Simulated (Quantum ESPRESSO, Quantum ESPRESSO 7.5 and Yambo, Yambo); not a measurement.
# Excitons of CuCl (Nantokite): kernels and approximations

Aim: follow the lowest exciton of CuCl (Nantokite) as the mesh is refined.

Method: PBE and many-body steps on it, plane waves, in Quantum ESPRESSO 7.5 and Yambo 5.3.0.

Report form: the programs' logs are mostly left out.

The database entry behind the starting cell differs from later determinations by our own check (0.1 to 0.3 % short, probably kX units), so it need not match the best structure at ambient conditions.

In doubt: a PseudoDojo file used here is known to give poor structures and forces, which bears on pressures, cells, forces and phonons.

### Step 1. Starting point

It takes space group F-43m (No. 216, cubic). The conventional cell has a = 5.406 Å, b = 5.406 Å, c = 5.406 Å, α = 90.00°, β = 90.00°, γ = 90.00°. Nearest to Cu lie 4 Cl at 2.34 Å. Nearest to Cl lie 4 Cu at 2.34 Å. Farther neighbours and most contacts between anions are not listed.

The cell and positions come from the Crystallography Open Database and are kept as given unless a step says otherwise.

### Step 2. Empty states on the mesh, 6×6×6 mesh, 177 bands

This step: Quantum ESPRESSO 7.5; DFT, PBE, plane waves, norm-conserving pseudopotentials.

The sums over transitions need many empty states on a uniform mesh; this step solves for them.

Input file pw.in:

```
&control
  calculation = 'nscf'
  prefix = 'x'
  outdir = 'o'
  pseudo_dir = 'pseudo'
/
&system
  ibrav = 0
  nat = 2
  ntyp = 2
  ecutwfc = 84.0
  nbnd = 177
  force_symmorphic = .true.
/
&electrons
  conv_thr = 1e-9
  electron_maxstep = 80
  diago_full_acc = .true.
  diago_thr_init = 5e-6
/
ATOMIC_SPECIES
  Cu 63.546 Cu.upf
  Cl 35.45 Cl.upf
CELL_PARAMETERS angstrom
  -0.0000000000 2.7028500000 2.7028500000
  2.7028500000 -0.0000000000 2.7028500000
  2.7028500000 2.7028500000 -0.0000000000
ATOMIC_POSITIONS crystal
  Cu 0.0000000000 0.0000000000 0.0000000000
  Cl 0.2500000000 0.2500000000 0.2500000000
K_POINTS automatic
  6 6 6 0 0 0
```

The run is started by

```console
$ OMP_NUM_THREADS=1 mpirun -n 4 pw.x -nk 4 -in pw.in > pw.out
```

Wall time 29 s (4 MPI ranks of Arm Neoverse V1, shared host); peak memory 0.41 GiB.

This step gave:

```yaml
gap: 0.5333 eV
k_of_the_valence_top: 0, 0, 0
k_of_the_conduction_bottom: 0, 0, 0
least_direct_gap: 0.5333 eV
k_points_computed: 16
lowest_point_of_the_top_converged_band_above_the_valence_top: 137.3108 eV
```

On this mesh the gap is 0.533 eV.

The density comes from a self-consistent run that is not shown.

### Step 3. Conversion and set-up

This step: Yambo 5.3.0; conversion and set-up on PBE, plane waves, norm-conserving pseudopotentials.

The states are converted to the many-body program's format and the q mesh is built.

The run is started by

```console
$ (cd o/x.save; p2y > p2y.log; mv SAVE ../..); yambo > setup.log
```

### Step 4. Screening and self-energy, 6×6×6 mesh, 177 bands, screening to 210.9 eV

Now the one-shot GW correction: screening in the RPA, then the self-energy of the levels asked for.

This step: G0W0 on PBE, plane waves, norm-conserving pseudopotentials.

Input file gw1.in:

```
HF_and_locXC
gw0
dyson
ppa
em1d
rim_cut
RandQpts= 1000000
RandGvec= 1 RL
EXXRLvcs= 84 Ry
VXCRLvcs= 336 Ry
Chimod= "HARTREE"
% BndsRnXp
 1 | 177 |
%
NGsBlkXp= 15.5 Ry
% LongDrXp
 1 | 1 | 1 |
%
% GbndRnge
 1 | 177 |
%
DysSolver= "n"
ExtendOut
PPAPntXp= 27.21138 eV
% QPkrange
 1 | 1 | 12 | 15 |
%
```

The run is started by

```console
$ OMP_NUM_THREADS=1 mpirun -n 4 yambo -F gw1.in -J gw1 -C gw1 > gw1.log
```

Numbers from this step:

| Quantity | Value |
| --- | --- |
| G0W0 gap on the points computed | 1.239 eV |
| starting gap on the mesh | 0.5333 eV |
| k of the valence top | 0, 0, 0 |
| k of the conduction bottom | 0, 0, 0 |
| least direct G0W0 gap on the computed points | 1.239 eV |

The gap on the mesh goes from 0.53 eV to 1.24 eV, a correction of +0.71 eV.

The gap opens by 0.706 eV; the next steps shift the empty bands rigidly by 0.706 eV.

### Step 5. Excitons

Optical absorption needs the electron-hole interaction, solved here in a basis of vertical transitions on the mesh.

This step: Bethe-Salpeter equation on PBE with a scissors shift, plane waves, norm-conserving pseudopotentials.

Input file bse3.in:

```
optics
bss
bse
em1s
dipoles
rim_cut
RandQpts= 1000000
RandGvec= 1 RL
Chimod= "HARTREE"
BSKmod= "SEX"
BSEmod= "resonant"
BSSmod= "d"
BSENGexx= 30 Ry
BSENGBlk= 6 Ry
% BSEQptR
 1 | 1 |
%
% BSEBands
 9 | 18 |
%
% BEnRange
 0 | 6 | eV
%
% BDmRange
 0.1 | 0.1 | eV
%
BEnSteps= 121
% BLongDir
 1 | 0 | 0 |
%
% BndsRnXs
 1 | 89 |
%
NGsBlkXs= 6 Ry
% LongDrXs
 1 | 1 | 1 |
%
% KfnQP_E
 0.706 | 1.0 | 1.0 |
%
WRbsWF
```

The run is started by

```console
$ OMP_NUM_THREADS=1 mpirun -n 4 yambo -F bse3.in -J bse3 -C bse3 > bse3.log
```

Numbers from this step:

| Property | Result |
| --- | --- |
| transitions in the window | 5400 |
| direct gap of the transition levels | 1.239 eV |
| lowest state | 0.9665 eV |
| first strong exciton (over a fiftieth of the strongest listed) | 0.9665 eV |
| binding of the lowest state below the direct gap | 0.2728 eV |
| Coulomb term of one mesh cell | 0.2968 eV |

The binding is 0.92 times the screened Coulomb term of one mesh cell (0.30 eV), so it is not shown settled.

The lowest state lies at 0.966 eV, 0.273 eV under the direct gap.

Lines within 3 meV are set at the lowest of them, and the highest group, which the list may cut short, is left out. Lines of the exciton spectrum (strongest = 100):

```
position (eV)  lines merged  strength, relative
        0.967             3                 100
        1.930             3                  38
        2.091             2                 0.0
        2.101             3                 0.0
        2.146             3                 5.6
        2.149             5                 0.0
        2.445             2                 0.0
```

The ε₂ has structure finer than the step of the table below, so its rows give means over 0.2 eV, whole bins alone (the curve runs from 0 to 6 eV). Peaks (eV: height): BSE 0.95: 7.38, 1.95: 3.05, 3.15: 2.96, 4.65: 4.65, 5.15: 4.53, 5.85: 4.43; no electron-hole interaction 1.25: 5.99, 2.35: 3.50, 3.75: 1.88, 4.35: 1.80, 5.00: 2.67, 5.55: 3.63.

Field along x; broadening 0.1 eV; transition window only. Limits: finite bands, cutoff and mesh; d shell near the gap, gap tends to lie low; exciton not shown settled in the k mesh. ε₂ against photon energy; means over each step:

```
photon energy (eV)    BSE  no electron-hole interaction
               0.2  0.164                        0.0802
               0.4  0.276                         0.113
               0.6  0.609                         0.179
               0.8   2.45                         0.348
               1.0   5.69                          1.07
               1.2   1.45                          4.47
               1.4  0.567                          2.08
               1.6  0.535                         0.558
               1.8   1.50                         0.343
               2.0   2.26                         0.415
               2.2  0.986                          1.22
               2.4   1.02                          2.76
               2.6   1.39                         0.931
               2.8   1.08                          1.04
               3.0   1.24                         0.944
               3.2   2.36                         0.435
               3.4   1.25                         0.698
               3.6   1.09                          1.43
               3.8   1.84                          1.45
               4.0   2.50                         0.908
               4.2   2.10                          1.53
               4.4   3.15                          1.47
               4.6   4.07                          1.11
               4.8   3.98                          2.13
               5.0   3.64                          2.49
               5.2   4.02                          1.66
               5.4   2.72                          2.08
               5.6   3.97                          2.86
               5.8   4.32                          2.33
```

The program warns that the window of bands cuts a degenerate level, which breaks the symmetry of states and spectrum.

### Step 6. Triplet (no exchange term)

bse4.in, as its differences from bse3.in of step 5:

```diff
@@ -12,3 +12,3 @@
 BSSmod= "d"
-BSENGexx= 30 Ry
+BSENGexx= 1 RL
 BSENGBlk= 6 Ry
@@ -18,6 +18,6 @@
 % BSEBands
- 9 | 18 |
+ 9 | 16 |
 %
 % BEnRange
- 0 | 6 | eV
+ 0 | 5 | eV
 %
@@ -26,3 +26,3 @@
 %
-BEnSteps= 121
+BEnSteps= 101
 % BLongDir
```

The run is started by

```console
$ OMP_NUM_THREADS=1 mpirun -n 4 yambo -F bse4.in -J bse4,bse3_W -C bse4 > bse4.log
```

The lowest triplet lies at 0.956 eV; without spin-orbit coupling triplets are dark, so no spectrum is read.

The program warns that the window of bands cuts a degenerate level, which breaks the symmetry of states and spectrum.

### Step 7. Beyond Tamm-Dancoff

bse5.in, as its differences from bse4.in of step 6:

```diff
@@ -10,5 +10,5 @@
 BSKmod= "SEX"
-BSEmod= "resonant"
+BSEmod= "coupling"
 BSSmod= "d"
-BSENGexx= 1 RL
+BSENGexx= 30 Ry
 BSENGBlk= 6 Ry
@@ -18,3 +18,3 @@
 % BSEBands
- 9 | 16 |
+ 9 | 15 |
 %
```

The run is started by

```console
$ OMP_NUM_THREADS=1 mpirun -n 4 yambo -F bse5.in -J bse5,bse3_W -C bse5 > bse5.log
```

This step gave:

| Item | Value |
| --- | --- |
| transitions in the window | 2160 |
| direct gap of the transition levels | 1.239 eV |
| lowest state | 0.9663 eV |
| first strong exciton (over a fiftieth of the strongest listed) | 0.9663 eV |
| binding of the lowest state below the direct gap | 0.2730 eV |
| Coulomb term of one mesh cell | 0.2968 eV |

The binding is 0.92 times the screened Coulomb term of one mesh cell (0.30 eV), so it is not shown settled.

The lowest state lies at 0.966 eV, 0.273 eV under the direct gap.

The program warns that the window of bands cuts a degenerate level, which breaks the symmetry of states and spectrum.

### Step 8. Finite momentum (q 2)

Input file bse6.in:

```
optics
bss
bse
em1s
dipoles
rim_cut
RandQpts= 1000000
RandGvec= 1 RL
Chimod= "HARTREE"
BSKmod= "SEX"
BSEmod= "resonant"
BSSmod= "d"
BSENGexx= 30 Ry
BSENGBlk= 6 Ry
% BSEQptR
 2 | 2 |
%
% BSEBands
 9 | 15 |
%
% BEnRange
 0 | 4 | eV
%
% BDmRange
 0.1 | 0.1 | eV
%
BEnSteps= 81
% BLongDir
 1 | 0 | 0 |
%
% BndsRnXs
 1 | 89 |
%
NGsBlkXs= 6 Ry
% LongDrXs
 1 | 1 | 1 |
%
% KfnQP_E
 0.706 | 1.0 | 1.0 |
%
WRbsWF
```

The run is started by

```console
$ OMP_NUM_THREADS=1 mpirun -n 4 yambo -F bse6.in -J bse6,bse3_W -C bse6 > bse6.log
```

Numbers from this step:

```yaml
transitions_in_the_window: 2160
lowest_state: 1.091 eV
first_strong_exciton_over_a_fiftieth_of_the_strongest_listed: 1.484 eV
```

The lowest state lies at 1.091 eV.

The program warns that the window of bands cuts a degenerate level, which breaks the symmetry of states and spectrum.

### Step 9. Finite momentum (q 3)

bse7.in, as its differences from bse6.in of step 8:

```diff
@@ -15,3 +15,3 @@
 % BSEQptR
- 2 | 2 |
+ 3 | 3 |
 %
```

The run is started by

```console
$ OMP_NUM_THREADS=1 mpirun -n 4 yambo -F bse7.in -J bse7,bse3_W -C bse7 > bse7.log
```

Numbers from this step:

```yaml
transitions_in_the_window: 2160
lowest_state: 1.361 eV
first_strong_exciton_over_a_fiftieth_of_the_strongest_listed: 2.059 eV
```

The lowest state lies at 1.361 eV.

The program warns that the window of bands cuts a degenerate level, which breaks the symmetry of states and spectrum.

### Step 10. RPA with local fields (no direct term)

Input file bse8.in:

```
optics
bss
bse
em1s
dipoles
rim_cut
RandQpts= 1000000
RandGvec= 1 RL
Chimod= "HARTREE"
BSKmod= "HARTREE"
BSEmod= "resonant"
BSSmod= "h"
BSENGexx= 30 Ry
BSENGBlk= 6 Ry
% BSEQptR
 1 | 1 |
%
% BSEBands
 9 | 18 |
%
% BEnRange
 0 | 6 | eV
%
% BDmRange
 0.1 | 0.1 | eV
%
BEnSteps= 121
% BLongDir
 1 | 0 | 0 |
%
% BndsRnXs
 1 | 89 |
%
NGsBlkXs= 6 Ry
% LongDrXs
 1 | 1 | 1 |
%
% KfnQP_E
 0.706 | 1.0 | 1.0 |
%
BSHayTrs= -0.02
```

The run is started by

```console
$ OMP_NUM_THREADS=1 mpirun -n 4 yambo -F bse8.in -J bse8,bse3_W -C bse8 > bse8.log
```

Numbers from this step:

```yaml
transitions_in_the_window: 5400
direct_gap_of_the_transition_levels: 1.239 eV
```

The program warns that the window of bands cuts a degenerate level, which breaks the symmetry of states and spectrum.

### Step 11. Window without empty bands

Input file bse9.in:

```
optics
bss
bse
em1s
dipoles
rim_cut
RandQpts= 1000000
RandGvec= 1 RL
Chimod= "HARTREE"
BSKmod= "SEX"
BSEmod= "resonant"
BSSmod= "d"
BSENGexx= 30 Ry
BSENGBlk= 6 Ry
% BSEQptR
 1 | 1 |
%
% BSEBands
 12 | 13 |
%
% BEnRange
 0 | 4 | eV
%
% BDmRange
 0.1 | 0.1 | eV
%
BEnSteps= 81
% BLongDir
 1 | 0 | 0 |
%
% BndsRnXs
 1 | 89 |
%
NGsBlkXs= 6 Ry
% LongDrXs
 1 | 1 | 1 |
%
% KfnQP_E
 0.706 | 1.0 | 1.0 |
%
WRbsWF
```

The run is started by

```console
$ OMP_NUM_THREADS=1 mpirun -n 4 yambo -F bse9.in -J bse9,bse3_W -C bse9 > bse9.log
```

The run stopped with an error.

The program's words: [ERROR] STOP signal received while in[08.01.01] Transition pre-analysis @q1 [ERROR] The whole BSE has zero dimension !

The fault put into this input: window without empty bands.

### Step 12. Empty states on the mesh, 8×8×8 mesh, 54 bands

This step: Quantum ESPRESSO 7.5; DFT, PBE, plane waves, norm-conserving pseudopotentials.

Edit pw.in of step 2 so:

```diff
@@ -11,3 +11,3 @@
   ecutwfc = 84.0
-  nbnd = 177
+  nbnd = 54
   force_symmorphic = .true.
@@ -31,2 +31,2 @@
 K_POINTS automatic
-  6 6 6 0 0 0
+  8 8 8 0 0 0
```

The run is started by

```console
$ OMP_NUM_THREADS=1 mpirun -n 4 pw.x -nk 4 -in pw.in > pw.out
```

The job ended after 12 s (4 MPI ranks; peak memory 0.23 GiB; 48 s of CPU time).

Numbers from this step:

* gap: 0.5333 eV
* k of the valence top: 0, 0, 0
* k of the conduction bottom: 0, 0, 0
* least direct gap: 0.5333 eV
* k points computed: 29
* lowest point of the top converged band, above the valence top: 49.23 eV

On this mesh the gap is 0.533 eV.

### Step 13. Conversion and set-up

This step: Yambo 5.3.0; conversion and set-up on PBE, plane waves, norm-conserving pseudopotentials.

The run is started by

```console
$ (cd o/x.save; p2y > p2y.log; mv SAVE ../..); yambo > setup.log
```

### Step 14. k mesh (8×8×8)

This step: Bethe-Salpeter equation on PBE with a scissors shift, plane waves, norm-conserving pseudopotentials.

Input file bse11.in:

```
optics
bss
bse
em1s
dipoles
rim_cut
RandQpts= 1000000
RandGvec= 1 RL
Chimod= "HARTREE"
BSKmod= "SEX"
BSEmod= "resonant"
BSSmod= "h"
BSENGexx= 30 Ry
BSENGBlk= 4 Ry
% BSEQptR
 1 | 1 |
%
% BSEBands
 9 | 16 |
%
% BEnRange
 0 | 4 | eV
%
% BDmRange
 0.1 | 0.1 | eV
%
BEnSteps= 81
% BLongDir
 1 | 0 | 0 |
%
% BndsRnXs
 1 | 54 |
%
NGsBlkXs= 4 Ry
% LongDrXs
 1 | 1 | 1 |
%
% KfnQP_E
 0.706 | 1.0 | 1.0 |
%
BSHayTrs= -0.02
```

The run is started by

```console
$ OMP_NUM_THREADS=1 mpirun -n 4 yambo -F bse11.in -J bse11 -C bse11 > bse11.log
```

This step gave:

* transitions in the window: 7680
* direct gap of the transition levels: 1.239 eV

The window of bands is narrower than in the first exciton run, so this row is not like for like with it.

The program warns that the window of bands cuts a degenerate level, which breaks the symmetry of states and spectrum.

[end of part 1 of 2]

[Paths, hosts, dates, memory and timing lines, banners, echoed tables and standing remarks are left out of the program output.]

[Logs are printed without paths, hosts, clocks, repeated set-up lines and the standing remarks that a program may print on its own settings, such as how far it seeks lower states.]

[Runs of the session that timed out or met a known fault of the program may be left out.]

[Hosts, paths, dates, database ids (printed as entryN), source tags and the programs' standing remarks are cut or masked in the printed files.]
